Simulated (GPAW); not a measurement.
# Core-hole calculation of the S K edge in CdPS3 (R3)

Wanted: the S K-edge spectrum of CdPS3 (R3), site by site, with its photon-energy scale.

Main program and level: GPAW 26.7.0; X-ray absorption from dipole matrix elements to empty bands, plane-wave PAW LDA.

## 1. The starting structure

The structure is trigonal, space group R3 (No. 146). The conventional cell has a = 6.224 Å, b = 6.224 Å, c = 19.490 Å, α = 90.00°, β = 90.00°, γ = 120.00°. Cd has 6 S at 2.71 to 2.75 Å nearest. Nearest to Cd lie 6 S at 2.71 to 2.73 Å. S has 1 P at 2.02 Å and 2 Cd at 2.71 to 2.75 Å nearest. S has 1 P at 2.05 Å and 2 Cd at 2.71 to 2.73 Å nearest. P has 3 S at 2.02 Å and 1 P at 2.23 Å nearest. Nearest to P lie 3 S at 2.05 Å and 1 P at 2.23 Å. Farther neighbours and most contacts between anions are not listed.

## 2. The field without a hole

The ground state comes first: it tells whether the system has a gap, which decides how the excited electron is treated.

scf.py reads:

```python
import numpy as np
from ase import Atoms
from ase.parallel import parprint, paropen
from gpaw import GPAW, PW, FermiDirac, Mixer, MixerDif, setup_paths
from gpaw.test import gen
setup_paths.insert(0, '.')
gen('S', name='nch1s', xcname='LDA', corehole=(1, 0, 0), write_xml=True)
from gpaw.mpi import world
world.barrier()

atoms = Atoms('Cd2S6P2',
    cell=[[3.112, 1.79671404, 6.49666667],
     [-3.112, 1.79671404, 6.49666667],
     [0, -3.59342808, 6.49666667]],
    scaled_positions=[[0.67131333, 0.67131333, 0.67131333],
     [0.3291, 0.3291, 0.3291],
     [0.6061, 0.9049, 0.2303],
     [0.9049, 0.2303, 0.6061],
     [0.2303, 0.6061, 0.9049],
     [0.3965, 0.0987, 0.7651],
     [0.0987, 0.7651, 0.3965],
     [0.7651, 0.3965, 0.0987],
     [0.94236667, 0.94236667, 0.94236667],
     [0.05666667, 0.05666667, 0.05666667]],
    pbc=True)
atoms.calc = calc = GPAW(legacy_gpaw=True, mode=PW(430, force_complex_dtype=True), xc='LDA', setups={2: 'nch1s'},
    kpts={'size': (3, 3, 3), 'gamma': True}, occupations=FermiDirac(0.05),
    charge=0, mixer=Mixer(0.1, 5, 50), maxiter=150,
    convergence={'density': 0.0001, 'eigenstates': 1e-6}, txt='scf.txt')
energy = atoms.get_potential_energy() + calc.get_reference_energy()
ef = calc.get_fermi_level()
out = dict(energy=energy, fermi=ef, forces=atoms.get_forces().tolist())
parprint(f'all-electron energy {energy:.4f} eV, Fermi level {ef:.4f} eV')
ev = np.array([[calc.get_eigenvalues(k, s) for k in range(len(calc.get_ibz_k_points()))] for s in range(calc.get_number_of_spins())])
out['homo'], out['lumo'], out['counts'] = ev[ev < ef].max(), ev[ev > ef].min(), sorted(set((ev < ef).sum((0, 2)).tolist()))
out['filled'] = (ev[:, 0] < ef).sum(1).tolist()
import json
with paropen('out.json', 'w') as f:
    json.dump(out, f)
```

On the command line:

```sh
> OMP_NUM_THREADS=1 mpirun -n 4 gpaw python scf.py
```

Numbers of over 12 decimals in the logs are rounded to 6 here.

The program printed:

```text
Input parameters:
  convergence: {density: 0.0001,
                eigenstates: 1e-06}
  kpts: {gamma: True,
         size: (3, 3, 3)}
  maxiter: 150
  mixer: {backend: pulay,
          beta: 0.1,
          method: separate,
          nmaxold: 5,
          weight: 50}
  mode: {ecut: 430.0,
         force_complex_dtype: True,
         name: pw}
  occupations: {fixmagmom: False,
                name: fermi-dirac,
                width: 0.05}
  setups: {2: nch1s}

Initialize ...

[... PAW data sets ...]

Reference energy: -387564.648579  # eV

Spin-paired calculation

[... convergence settings ...]
Symmetries present (total): 1
  [... symmetry matrices ...]

27 k-points: 3 x 3 x 3 Monkhorst-Pack grid
14 k-points in the irreducible part of the Brillouin zone
       k-points in crystal coordinates                weights
   0:     0.00000000    0.00000000    0.00000000          1/27
   1:     0.00000000    0.00000000    0.33333333          2/27
   2:     0.00000000    0.33333333   -0.33333333          2/27
   3:     0.00000000    0.33333333    0.00000000          2/27
   4:     0.00000000    0.33333333    0.33333333          2/27
   5:     0.33333333   -0.33333333   -0.33333333          2/27
   6:     0.33333333   -0.33333333    0.00000000          2/27
   7:     0.33333333   -0.33333333    0.33333333          2/27
   8:     0.33333333    0.00000000   -0.33333333          2/27
   9:     0.33333333    0.00000000    0.00000000          2/27
          ...
  13:     0.33333333    0.33333333    0.33333333          2/27

Wave functions: Plane wave expansion
  Cutoff energy: 430.000 eV
  Number of coefficients (min, max): 4408, 4461
  Pulay-stress correction: 0.000000 eV/Ang^3 (de/decut=0.000000)
  Using FFTW library
  Wavefunction extrapolation:
    Improved wavefunction reuse through dual PAW basis

Occupation numbers: Fermi-Dirac:
  width: 0.0500  # eV

Eigensolver
   Davidson(niter=2)

Densities:
  Coarse grid: 36*36*36 grid
  Fine grid: 72*72*72 grid
  Total Charge: 0.000000

Density mixing:
  Method: separate
  Backend: pulay
  Linear mixing parameter: 0.1
  old densities: 5
  Width of damping distribution: 1.1
  Damping of long wavelength oscillations: 50

[... Hamiltonian set-up ...]
Number of atoms: 10
Number of atomic orbitals: 50
Number of bands in calculation: 46
Number of valence electrons: 70
Bands to converge: occupied

... initialized

Initializing position-dependent things.

Density initialized from atomic densities
Creating initial wave functions:
  46 bands from LCAO basis set

             P

             Cd
            S

                   S
         S
                 S
        S

               S
             Cd

             P

Atomic positions and initial magnetic moments

Positions:
   0 Cd    -0.000000    0.000000   13.083897    ( 0.0000,  0.0000,  0.0000)
   1 Cd    -0.000000    0.000000    6.414159    ( 0.0000,  0.0000,  0.0000)
   2 S     -0.929866    1.887268   11.312646    ( 0.0000,  0.0000,  0.0000)
   3 S      2.099355   -0.138347   11.312646    ( 0.0000,  0.0000,  0.0000)
   4 S     -1.169490   -1.748921   11.312646    ( 0.0000,  0.0000,  0.0000)
   5 S      0.926754   -1.859599    8.187749    ( 0.0000,  0.0000,  0.0000)
   6 S     -2.073837    0.127207    8.187749    ( 0.0000,  0.0000,  0.0000)
   7 S      1.147083    1.732392    8.187749    ( 0.0000,  0.0000,  0.0000)
   8 P      0.000000   -0.000000   18.366726    ( 0.0000,  0.0000,  0.0000)
   9 P     -0.000000   -0.000000    1.104433    ( 0.0000,  0.0000,  0.0000)

Unit cell:
           periodic     x           y           z      points  spacing
  1. axis:    yes    3.112000    1.796714    6.496667    36     0.1443
  2. axis:    yes   -3.112000    1.796714    6.496667    36     0.1443
  3. axis:    yes    0.000000   -3.593428    6.496667    36     0.1443

  Lengths:   7.424244   7.424244   7.424244
  Angles:   49.564046  49.564046  49.564046

Effective grid spacing dv^(1/3) = 0.1672

iter:   1   -48.735732
iter:   2   -48.238014   -1.13  -1.06
iter:   3   -47.427049   -1.49  -1.14
iter:   4   -47.371340   -2.11  -1.40
iter:   5   -47.335175   -2.17  -1.59
iter:   6   -47.293934   -2.76  -2.00
iter:   7   -47.288139   -3.30  -2.31
iter:   8   -47.286066c  -4.09  -2.73
iter:   9   -47.284994c  -4.39  -2.93
iter:  10   -47.284985c  -5.91  -3.24
iter:  11   -47.284960c  -5.56  -3.30
iter:  12   -47.284934c  -5.84  -3.54
iter:  13   -47.284953c  -5.99  -3.78
iter:  14   -47.284934c  -6.36c -3.78
iter:  15   -47.284934c  -7.09c -4.29c

Converged after 15 iterations.

Dipole moment: (0.000000, -0.000000, 0.915144) |e|*Ang

Energy contributions relative to reference atoms: (reference = -387564.648579)

Kinetic:        +60.175802
Potential:      -54.264511
External:        +0.000000
XC:             -53.504704
Entropy (-ST):   -0.000000
Local:           +0.308480
SIC:             +0.000000
--------------------------
Free energy:    -47.284934
Extrapolated:   -47.284934

Showing only first 2 kpts
 Kpt  Band  Eigenvalues  Occupancy
  0    33      3.60337    2.00000
  0    34      3.60337    2.00000
  0    35      5.63190    0.00000
  0    36      7.01395    0.00000

  1    33      3.51312    2.00000
  1    34      3.64492    2.00000
  1    35      6.77950    0.00000
  1    36      7.03824    0.00000

Fermi level: 4.88114

Gap: 1.592 eV
Transition (v -> c):
  (s=0, k=2, n=34, [0.00, 0.33, -0.33]) -> (s=0, k=0, n=35, [0.00, 0.00, 0.00])
Direct/indirect transitions are different
Direct gap: 2.029 eV
Transition at: (s=0, k=0, n=34, [0.00, 0.00, 0.00])

Forces in eV/Ang:
  0 Cd    0.00000    0.00000    0.03787
  1 Cd    0.00000   -0.00000    0.01420
  2 S    -0.14936   -0.29622    0.07084
  3 S    -0.18185    0.27746    0.07084
  4 S     0.33122    0.01876    0.07084
  5 S    -0.03427   -0.15376   -0.24813
  6 S    -0.11602    0.10656   -0.24813
  7 S     0.15030    0.04720   -0.24812
  8 P    -0.00000    0.00000    0.13884
  9 P     0.00000   -0.00000    0.34058
Scalar-relativistic atomic LDA calculation for S (Sulfur, Z=16)
Core hole in 1s state (1s occupation: 2.0)
450 radial gridpoints.
|------------------------------------------------|
|------------------------------------------------|
[... the atom generator's iteration count ...]

Energy contributions:
-------------------------
Kinetic:     +398.923399
XC:           -24.210329
Potential:   -772.509196
-------------------------
Total:       -397.796126

state      eigenvalue         ekin         rmax
-----------------------------------------------
1s^2.0 :   -88.078630   121.519046        0.063
2s^2.0 :    -7.745453    18.438857        0.389
2p^6.0 :    -5.751715    17.606302        0.325
3s^2.0 :    -0.634959     2.788351        1.406
3p^4.0 :    -0.261139     1.948270        1.598
-----------------------------------------------
(units: Bohr and Hartree)

Generating PAW setup
Kinetic energy of the core from tauc = 386.637961197899
Cutoffs:
rc(s)=1.840
rc(p)=1.850
rc(d)=1.700
rc(vbar)=1.720
rc(comp)=1.430
rc(nct)=1.850

Kinetic energy of the core states: 385.553617
Charge: 0.0
Core electrons: 10.0
Valence electrons: 6.0
Pseudo-core charge: 0.059824
Shape function alpha=4.890
Pseudo-electron charge 6.430847
state    eigenvalue         norm
--------------------------------
3s(2) :    -0.634959     1.191395
*s    :     0.365041
3p(4) :    -0.261139     0.997058
*p    :     0.738861
*d    :     0.000000
--------------------------------

Diagonalizing with gridspacing h=0.050

state   all-electron     PAW
-------------------------------
3s:      -0.634959    -0.635587
3p:      -0.261139    -0.261554
*d:                    0.043150
*f:                    0.074695
-------------------------------
all-electron energy -387611.9335 eV, Fermi level 4.8811 eV
```

Wall time 20 s (4 MPI ranks of Intel Xeon Platinum 8488C (Sapphire Rapids), shared host); peak memory 0.27 GiB; 78 s of CPU time.

The mesh shows a gap of 1.59 eV, so the hole is first treated in a charged cell, without the excited electron.

## 3. Spectrum without a core hole, S atom 3

This cheap baseline ignores the attraction of the hole: it shows the absorber's empty states as they are in the ground state. The data set with a hole of occupation 0 only carries the core orbital.

The absorber has 1 P at 2.02 Å (terminal, site symmetry 1).

xas.py reads:

```python
import numpy as np
from ase import Atoms
from ase.parallel import parprint, paropen
from gpaw import GPAW, PW, FermiDirac, Mixer, MixerDif, setup_paths
from gpaw.test import gen
setup_paths.insert(0, '.')
gen('S', name='nch1s', xcname='LDA', corehole=(1, 0, 0), write_xml=True)
from gpaw.mpi import world
world.barrier()

atoms = Atoms('Cd2S6P2',
    cell=[[3.112, 1.79671404, 6.49666667],
     [-3.112, 1.79671404, 6.49666667],
     [0, -3.59342808, 6.49666667]],
    scaled_positions=[[0.67131333, 0.67131333, 0.67131333],
     [0.3291, 0.3291, 0.3291],
     [0.6061, 0.9049, 0.2303],
     [0.9049, 0.2303, 0.6061],
     [0.2303, 0.6061, 0.9049],
     [0.3965, 0.0987, 0.7651],
     [0.0987, 0.7651, 0.3965],
     [0.7651, 0.3965, 0.0987],
     [0.94236667, 0.94236667, 0.94236667],
     [0.05666667, 0.05666667, 0.05666667]],
    pbc=True)
atoms.calc = calc = GPAW(legacy_gpaw=True, mode=PW(430, force_complex_dtype=True), xc='LDA', setups={2: 'nch1s'},
    kpts={'size': (3, 3, 3), 'gamma': True}, occupations=FermiDirac(0.02),
    charge=0, mixer=Mixer(0.1, 5, 50), maxiter=150,
    convergence={'density': 0.0001, 'eigenstates': 1e-6}, txt='scf.txt')
energy = atoms.get_potential_energy() + calc.get_reference_energy()
ef = calc.get_fermi_level()
out = dict(energy=energy, fermi=ef, forces=atoms.get_forces().tolist())
parprint(f'all-electron energy {energy:.4f} eV, Fermi level {ef:.4f} eV')
ev = np.array([[calc.get_eigenvalues(k, s) for k in range(len(calc.get_ibz_k_points()))] for s in range(calc.get_number_of_spins())])
out['homo'], out['lumo'], out['counts'] = ev[ev < ef].max(), ev[ev > ef].min(), sorted(set((ev < ef).sum((0, 2)).tolist()))
out['filled'] = (ev[:, 0] < ef).sum(1).tolist()

from ase.units import Ha
from gpaw.xas import dipole_matrix_elements
nb = int(calc.get_number_of_electrons() / 2) + 132
top, nb = nb, nb + 8 + nb // 12
nscf = calc.fixed_density(kpts={'size': (3, 3, 3), 'gamma': True}, nbands=nb,
    convergence={'bands': top, 'eigenstates': 5e-3}, maxiter=60, txt='nscf.txt')
cell = atoms.cell.array
ops = [cell.T @ U.T @ np.linalg.inv(cell.T) for U in nscf.wfs.kd.symmetry.op_scc]
filled = [35]  # bands filled in the ground state, by spin
E = np.arange(-25, 34, 0.1)
fwhm = np.interp(E, [4, 25], [0.9, 3.5])
Y, X, zero, highest = 0, 0, 1e9, 1e9
for spin in range(nscf.get_number_of_spins()):
    wfs = nscf.wfs
    mine = wfs.bd.get_slice()  # this rank's bands
    A = dipole_matrix_elements(wfs.setups[2])
    eps = np.zeros((wfs.kd.nibzkpts, nb))
    d = np.zeros((3, A.shape[1], wfs.kd.nibzkpts, nb), complex)
    for kpt in wfs.kpt_u:
        if kpt.s == spin and 2 in kpt.P_ani:
            eps[kpt.k, mine] = kpt.eps_n * Ha
            d[:, :, kpt.k, mine] = (kpt.weight * wfs.nspins / 2) ** 0.5 * np.inner(A, kpt.P_ani[2])
    world.sum(eps)
    world.sum(d)
    T = np.einsum('amkn,bmkn->abkn', d, d.conj()).real
    T = sum(np.einsum('ai,ijkn,bj->abkn', R, T, R) for R in ops) / len(ops)
    empty = np.ones_like(eps, bool) & (np.arange(nb) >= filled[spin])
    zero, highest = min(zero, eps[empty].min()), min(highest, eps[:, top - 1].min())
    lines = [(eps, T, empty)] if spin == 0 else lines + [(eps, T, empty)]
for eps, T, empty in lines:
    f = np.einsum('aakn->akn', T).reshape(3, -1)
    x = eps.ravel() - zero
    w = np.interp(x, E, fwhm) / 2.35482
    g = np.exp(-0.5 * ((E[:, None] - x) / w) ** 2) / (w * (2 * np.pi) ** 0.5)
    Y = Y + (f * empty.ravel()) @ g.T
    X = X + (f * ~empty.ravel()) @ g.T
out.update(E=E.round(2).tolist(), xas=Y.tolist(), xes=X.tolist(), zero=zero, valid=highest - zero, nk=len(eps), nb=nb)
for i in range(0, len(E), 10):
    parprint(f'{E[i]:7.2f}', *(f'{v:10.3e}' for v in Y[:, i]))
import json
with paropen('out.json', 'w') as f:
    json.dump(out, f)
```

On the command line:

```sh
> OMP_NUM_THREADS=1 mpirun -n 4 gpaw python xas.py
```

The program printed:

```text
Input parameters:
  convergence: {density: 0.0001,
                eigenstates: 1e-06}
  kpts: {gamma: True,
         size: (3, 3, 3)}
  maxiter: 150
  mixer: {backend: pulay,
          beta: 0.1,
          method: separate,
          nmaxold: 5,
          weight: 50}
  mode: {ecut: 430.0,
         force_complex_dtype: True,
         name: pw}
  occupations: {fixmagmom: False,
                name: fermi-dirac,
[...]
*p    :     0.738861
*d    :     0.000000
--------------------------------

Diagonalizing with gridspacing h=0.050

state   all-electron     PAW
-------------------------------
3s:      -0.634959    -0.635587
3p:      -0.261139    -0.261554
*d:                    0.043150
*f:                    0.074695
-------------------------------
all-electron energy -387611.9335 eV, Fermi level 4.5912 eV
[...]
32.00  3.111e-06  2.692e-06  2.963e-06
  33.00  3.141e-06  2.703e-06  2.944e-06
[key lines of the parts left out:]
Converged after 15 iterations.
Dipole moment: (0.000000, -0.000000, 0.915144) |e|*Ang
Free energy:    -47.284934
Fermi level: 4.59115
```

Elapsed: 58 s, on 4 MPI ranks; peak memory 0.4 GiB; 3.9 min of CPU time.

The S K spectrum, S atom 3, no core hole (energy from the lowest empty level; intensity scaled to a mean of 1 over the first 20 eV; polarised curves are means over the symmetry-equivalent atoms):

```csv
E (eV),isotropic,ε ⊥ c,ε ∥ c
-2.00,0.00,0.00,0.00
-1.25,0.00,0.00,0.00
-0.50,0.01,0.00,0.01
0.25,0.09,0.08,0.13
1.00,1.20,1.36,0.90
1.75,2.43,2.57,2.17
2.50,1.76,1.69,1.90
3.25,1.24,1.41,0.88
4.00,1.08,1.21,0.83
4.75,1.02,1.05,0.97
5.50,0.89,0.99,0.68
6.25,0.77,0.78,0.76
7.00,1.16,1.24,1.02
7.75,1.16,1.16,1.14
8.50,1.19,1.24,1.09
9.25,1.17,1.24,1.02
10.00,1.03,1.05,0.99
10.75,0.92,0.89,0.98
11.50,0.78,0.73,0.87
12.25,0.66,0.61,0.74
13.00,0.66,0.63,0.73
13.75,0.73,0.72,0.77
14.50,0.79,0.78,0.81
15.25,0.82,0.82,0.84
16.00,0.83,0.83,0.84
16.75,0.82,0.82,0.80
17.50,0.82,0.84,0.78
18.25,0.86,0.89,0.80
19.00,0.91,0.96,0.82
19.75,0.94,1.00,0.82
20.50,0.92,0.98,0.80
21.25,0.88,0.93,0.77
22.00,0.84,0.88,0.74
22.75,0.81,0.85,0.73
23.50,0.81,0.85,0.75
24.25,0.82,0.84,0.78
25.00,0.83,0.84,0.82
25.75,0.84,0.84,0.86
26.50,0.86,0.84,0.90
27.25,0.87,0.84,0.92
28.00,0.86,0.84,0.91
28.75,0.85,0.83,0.89
29.50,0.84,0.83,0.87
30.25,0.85,0.84,0.86
31.00,0.86,0.85,0.87
```

Main maxima below 24 eV (height): 1.8 eV (2.44), 3.5 eV (1.29), 7.3 eV (1.20), 8.8 eV (1.21) and 19.9 eV (0.94). A K edge sees empty p states on the absorber.

The same matrix elements for filled bands give the S K emission of S atom 3 (ground-state approximation; energy from the lowest empty level, largest value 1):

```csv
E (eV),emission
-24.00,0.00
-23.25,0.00
-22.50,0.00
-21.75,0.00
-21.00,0.00
-20.25,0.00
-19.50,0.00
-18.75,0.00
-18.00,0.00
-17.25,0.02
-16.50,0.01
-15.75,0.01
-15.00,0.00
-14.25,0.02
-13.50,0.01
-12.75,0.00
-12.00,0.00
-11.25,0.01
-10.50,0.03
-9.75,0.07
-9.00,0.07
-8.25,0.07
-7.50,0.13
-6.75,0.44
-6.00,0.33
-5.25,0.23
-4.50,0.55
-3.75,0.89
-3.00,0.94
-2.25,0.94
-1.50,0.29
-0.75,0.01
0.00,0.00
0.75,0.00
1.50,0.00
2.25,0.00
3.00,0.00
```

Emission maxima: -6.6 eV (0.48) and -2.6 eV (1.00).

(Continued in part 2 of 4.)

[Banner, clock and machine lines of the logs are left out without a mark of their own.]

[Logs are printed without paths, hosts, clocks, repeated set-up lines and the standing remarks that a program may print on its own settings, such as how far it seeks lower states.]

[Hosts, paths, dates, database ids (printed as entryN), source tags and the programs' standing remarks are cut or masked in the printed files.]

[Lists of maxima count a maximum above −3 eV only where it reaches 4 % of the highest in the window and stands out from its surroundings by 2 % of it (1.5 % where it reaches 55 %); shoulders and weaker maxima are passed over, and of the rest the first, up to two pre-edge ones and the few strongest are named.]
